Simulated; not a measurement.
Below: the Im polarisability per area against photon energy of WSeS (model structure).

Method: DFT, PBE, plane-wave PAW, default files, scalar-relativistic, independent-particle optical response without local fields. Settings: response mesh 15×15×1, line width 0.15 eV, cutoff 420 eV, fixed occupations, geometry relaxed. Values taken over the cell's volume include its vacuum. Excitons and phonon-assisted transitions are missing, and so are local fields; PBE gaps are as a rule too small, which pulls the onset down and the polarisability up.

The Im polarisability per area, E ∥ x or y has structure finer than the step of the table below, so its rows give means over 0.5 eV, whole bins alone (the curve runs from 0 to 15 eV). Peaks (eV: height): 3.05: 12.1, 4.00: 9.85, 5.30: 6.26.

Im polarisability per area, E ∥ x or y against photon energy; means over each step:

| photon energy (eV) | Im polarisability per area, E ∥ x or y (Å) |
| --- | --- |
| 1.0 | 0 |
| 1.5 | 0.606 |
| 2.0 | 3.43 |
| 2.5 | 8.50 |
| 3.0 | 11.1 |
| 3.5 | 8.07 |
| 4.0 | 8.91 |
| 4.5 | 6.99 |
| 5.0 | 5.13 |
| 5.5 | 5.72 |
| 6.0 | 4.72 |
| 6.5 | 4.74 |
| 7.0 | 3.93 |
| 7.5 | 2.05 |
| 8.0 | 2.30 |
| 8.5 | 1.88 |
| 9.0 | 1.93 |
| 9.5 | 2.17 |
| 10.0 | 2.20 |
| 10.5 | 2.29 |
| 11.0 | 2.31 |
| 11.5 | 1.82 |
| 12.0 | 1.54 |
| 12.5 | 1.53 |
| 13.0 | 1.27 |
| 13.5 | 0.996 |
| 14.0 | 0.957 |
| 14.5 | 0.866 |

**Question.** Read off the main features.

Light drives vertical transitions, so the absorption sets in only above the least direct gap, 1.70 eV, apart from the broadening. The most distinct maxima of the Im polarisability per area, E ∥ x or y lie at 3.05, 4.00 and 5.30 eV, the highest at 3.05 eV. It passes 3 % of its top at 1.6 eV.

Run time: 43 s on 4 threads of Arm Neoverse V2, shared host (SCF and optical response, PBE, WSeS, 3 atoms, k-mesh 8×8×1, cutoff 420 eV, dense mesh 15×15×1).

[Hosts, paths, dates, database ids (printed as entryN), source tags and the programs' standing remarks are cut or masked in the printed files.]
